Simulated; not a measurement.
# EuP: which magnetic order is lowest

Wanted: the moments of EuP and the energy of each order that was tried.

Program: an electronic-structure code. Level of theory: LDA with U = 6 eV on Eu f; plane-wave spin-polarised DFT, collinear, default PAW files, self-consistent single point. Results are calculated unless marked as measured.

Report form: the programs' logs are mostly left out.

## Step 1: Set-up

Symmetry: Fm-3m, No. 225, cubic system. Conventional cell: a = 5.916 Å, b = 5.916 Å, c = 5.916 Å, α = 90.00°, β = 90.00°, γ = 90.00°. Nearest to Eu lie 6 P at 2.96 Å. Nearest to P lie 6 Eu at 2.96 Å. Farther neighbours are not listed.

## Step 2: Start 1: ferro +

A self-consistent run from these starting moments shows which magnetic state they lead to.

All moments start parallel, the simplest order.

input.yaml

```yaml
crystal:
  lattice:
    - [0.0, 2.9580733393, 2.9580733393]
    - [2.9580733393, 0.0, 2.9580733393]
    - [2.9580733393, 2.9580733393, 0.0]
  atoms:
    - { symbol: Eu, position: [0.0, 0.0, 0.0], spin: 7.0 }
    - { symbol: P, position: [0.5, 0.5, 0.5] }
magnetization:
  spin_polarized: true
kpoints:
  mp_grid: { grid: [12, 12, 12] }
hamiltonian:
  xc: lda
  hubbard:
    sites: [{ species: Eu, l: f, u_eff: 6.0 }]
    projectors: ortho-atomic
scf:
  occupations: { method: fermi_dirac, width: 0.1 }
  lower_state_search: "off"
checkpoint:
  write: ground.run
  compress: false
  write_wavefunctions: false
  write_every: 100000
```

Command:

```console
dft run input.yaml --threads 4 --pin off --max-ram 8192MiB --backend cpu --events-out ev --progress --plain --runs-dir out
```

It took 3.6 s on 4 threads of Arm Neoverse V2, shared host; peak memory 0.42 GiB.

Site moment by atom:

```tsv
atom	site moment (μB)
Eu1	6.71
P2	-0.14
```

The run ends ferromagnetic, with moments up to 6.71 μB.

## Step 3: Start 2: antiferro q=(0,1/2,1/2) +−

Wavevectors q are in fractions of the reciprocal vectors of the first cell as typed.

Now an order with opposed moments, at the same cutoff and smearing.

This order needs a doubled cell of 4 atoms.

input.yaml, the sections that differ from step 2:

```yaml
crystal:
  lattice:
    - [0.0, 2.9580733393, 2.9580733393]
    - [5.9161466786, 0.0, 5.9161466786]
    - [5.9161466786, 2.9580733393, 2.9580733393]
  atoms:
    - { symbol: Eu, position: [0.0, 0.0, 0.0], spin: 7.0 }
    - { symbol: Eu, position: [0.0, 0.5, 0.0], spin: -7.0 }
    - { symbol: P, position: [0.5, 0.0, 0.5] }
    - { symbol: P, position: [0.5, 0.5, 0.5] }
kpoints:
  mp_grid: { grid: [12, 6, 12] }
# magnetization, hamiltonian, scf, checkpoint: as in step 2
```

The job ended after 11 s (4 threads; peak memory 0.85 GiB).

Site moment by atom:

```tsv
atom	site moment (μB)
Eu1	6.73
Eu2	-6.73
P3	0.04
P4	-0.04
```

The run ends antiferromagnetic, with moments up to 6.73 μB, 0.713 meV an atom below the first run in free energy.

## Step 4: Start 3: antiferro q=(0,0,1/2) +−

This order needs a doubled cell of 4 atoms.

This run holds the same structure in another cell (b 8.367 → 4.183 Å, c 7.246 → 8.367 Å, α 30.0 → 60.0°, β 54.7 → 60.0°).

input.yaml, the sections that differ from step 3:

```yaml
crystal:
  lattice:
    - [0.0, 2.9580733393, 2.9580733393]
    - [2.9580733393, 0.0, 2.9580733393]
    - [5.9161466786, 5.9161466786, 0.0]
  atoms:
    - { symbol: Eu, position: [0.0, 0.0, 0.0], spin: 7.0 }
    - { symbol: Eu, position: [0.0, 0.0, 0.5], spin: -7.0 }
    - { symbol: P, position: [0.5, 0.5, 0.25] }
    - { symbol: P, position: [0.5, 0.5, 0.75] }
kpoints:
  mp_grid: { grid: [12, 12, 6] }
# magnetization, hamiltonian, scf, checkpoint: as in step 3
```

It took 8.7 s on 4 threads; peak memory 0.85 GiB; 34 s of CPU time.

Site moment by atom:

```tsv
atom	site moment (μB)
Eu1	6.74
Eu2	-6.74
P3	0.00
P4	0.00
```

The run ends antiferromagnetic, with moments up to 6.74 μB, 9.24 meV an atom below the first run in free energy.

## Step 5: The states side by side

Lowest of the starts tried; no proof of the ground state. Ranking, by row:

```tsv
typed order	final state	order kept	energy over the lowest (meV an atom)	energy (meV a magnetic atom)	largest moment (μB)	net moment (μB a cell)	atoms
antiferro q=(0,0,1/2) +-	antiferromagnetic	yes	0	0	6.739	0	4
antiferro q=(0,1/2,1/2) +-	antiferromagnetic	yes	8.529	17.06	6.725	0	4
ferro +	ferromagnetic	yes	9.242	18.48	6.705	6.683	2
```

## Step 6: Do the couplings give these energies?

Couplings from a run on the lowest state (constrained moments), the nearest shells, then any above a tenth of the largest J:

```tsv
pair	distance (Å)	mean J (meV)	range within the shell (meV)
Eu–Eu	4.18	0.242	0.025
Eu–Eu	5.92	-1.46	0
Eu–Eu	7.25	0.00917	0.0093
Eu–Eu	8.37	-0.228	0.012
Eu–Eu	9.35	-0.192	0
Eu–Eu	10.25	-0.0265	0.0060
```

With E = −Σ J e·e over ordered pairs, summed pair by pair out to 11.07 Å, the orders cost (meV a magnetic atom):

```tsv
typed order	self-consistent	from the couplings
antiferro q=(0,0,1/2) +-	0.0	0.0
antiferro q=(0,1/2,1/2) +-	17.1	17.6
ferro +	18.5	19.6
```

## Step 7: Outcome

| Item | Value |
| --- | --- |
| lowest state found | antiferromagnetic (typed antiferro q=(0,0,1/2) +−) |
| largest site moment in that state | 6.74 μB |
| net moment a cell in that state | 0 μB |
| next state | antiferromagnetic, 17.1 meV a magnetic atom higher |

Of the runs that finished, the antiferromagnetic state from the start «antiferro q=(0,0,1/2) +−» lies lowest, with moments up to 6.74 μB, 17 meV a magnetic atom below the next, another antiferromagnetic state. The moments on Eu change by no more than 1 % between the orders, so they keep their size. A coupling run on the lowest state with moments reads a negative rotation (-0.93 meV a cell at q = (0.00, 0.00, 0.17) of its cell, a point of a coarse mesh), so another order, collinear or not, may lie lower; for orders in the ranking the self-consistent energies outweigh this reading. The couplings rank the orders as the self-consistent runs do; the largest miss is 1.07 meV, on an order at 18.5 meV.

What this leaves open: Only free energies at a smearing of 0.1 eV are compared; with states at the Fermi level the differences shift at zero width. Only 3 distinct end states were reached, which is no proof of the ground state: further patterns and wavevectors are not in the ranking. The cell is a computed entry of a database, at its computed volume; whether it is the phase that this substance takes at low temperature was not checked, so the results belong to this structure alone. The program's own search for lower states was off in the run that this rests on. The 4f shell is half filled, so it carries no orbital moment to first order.

[Logs and program files are shortened in this print: banners, set-up blocks, solver, clock and traceback lines can be left out without a mark of their own.]

[Logs are printed without paths, hosts, clocks, repeated set-up lines and the standing remarks that a program may print on its own settings, such as how far it seeks lower states.]

[Hosts, paths, dates, database ids (printed as entryN), source tags and the programs' standing remarks are cut or masked in the printed files.]

[Where a cell is said to come from a database of computed structures, the database is the Materials Project.]
